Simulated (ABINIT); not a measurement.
Two runs on GaP (P6_3mc).

```xyz
4
Lattice="3.8417 0.0000 0.0000 -1.9209 3.3270 0.0000 0.0000 0.0000 6.3329" Properties=species:S:1:pos:R:3 pbc="T T T"
Ga    1.9209    1.1090    3.1668
Ga    0.0000    2.2180    0.0003
P     1.9209    1.1090    5.5346
P     0.0000    2.2180    2.3682
```

The cell and positions are those that the Materials Project relaxed with its own functionals (PBE, PBE+U or r2SCAN), kept fixed. This is not the form that GaP usually takes at ambient conditions.

The first (ABINIT, G0W0 on LDA, norm-conserving files, 3×3×2 mesh, 124 bands, screening to 130.6 eV, Godby-Needs plasmon pole) moved the gap on the mesh from 1.19 eV to 2.20 eV.

Q: What gap does the second give (ABINIT, evGW on LDA, norm-conserving files, 3×3×2 mesh, 124 bands, screening to 130.6 eV, Godby-Needs plasmon pole, carried to self-consistency)?

2.44 eV, that is +0.25 eV from the first. Updating W too weakens the screening and widens the gap further.

The 3×3×2 mesh is coarse for this cell, which bears on the long-range parts of exchange and screening.

In the updated screening the q = 0 part is built from Kohn-Sham bands under a rigid shift, the other q from the quasiparticle levels.

Measured cost of this study's runs, whether or not they are used above (ABINIT, LDA, GaP, 4 atoms, cutoff 45 Ha), all on 4 MPI ranks of Intel Xeon 6975P-C (Granite Rapids), shared host:

| run | k-mesh | bands | screening cutoff | frequencies | runs | wall time |
| --- | --- | --- | --- | --- | --- | --- |
| SCF | 6×6×4 | – | – | – | 1 | 1.9 min |
| states at fixed density | 3×3×2 | 136 | – | – | 1 | 2.2 min |
| screening | 3×3×2 | 124 | 4.8 Ha | plasmon pole | 1 | 73 s |
| G0W0 self-energy | 3×3×2 | 124 | 4.8 Ha | plasmon pole | 1 | 8.8 s |
| screening, one cycle | 3×3×2 | 124 | 4.8 Ha | plasmon pole | 4 | 28 to 48 s each |
| evGW self-energy, one cycle | 3×3×2 | 124 | 4.8 Ha | plasmon pole | 2 | 3.1 min each |

Each time is that of one step. Some steps read the files of earlier runs, which need not all be listed here.

[Paths, hosts, dates, memory and timing lines, banners, echoed tables and standing remarks are left out of the program output.]

[Logs are printed without paths, hosts, clocks, repeated set-up lines and the standing remarks that a program may print on its own settings, such as how far it seeks lower states.]

[Runs of the session that timed out or met a known fault of the program may be left out.]

[Hosts, paths, dates, database ids (printed as entryN), source tags and the programs' standing remarks are cut or masked in the printed files.]

[G0W0 gaps are taken among the corrected bands and points alone; a level outside them can change the order at an edge.]

[Where the unnamed code stands beside ABINIT at settings called matched, ABINIT's density can come from a denser mesh and the files from another edition; pairs whose starting gaps differed by over 0.03 eV were left out, so agreement reads better than it is.]
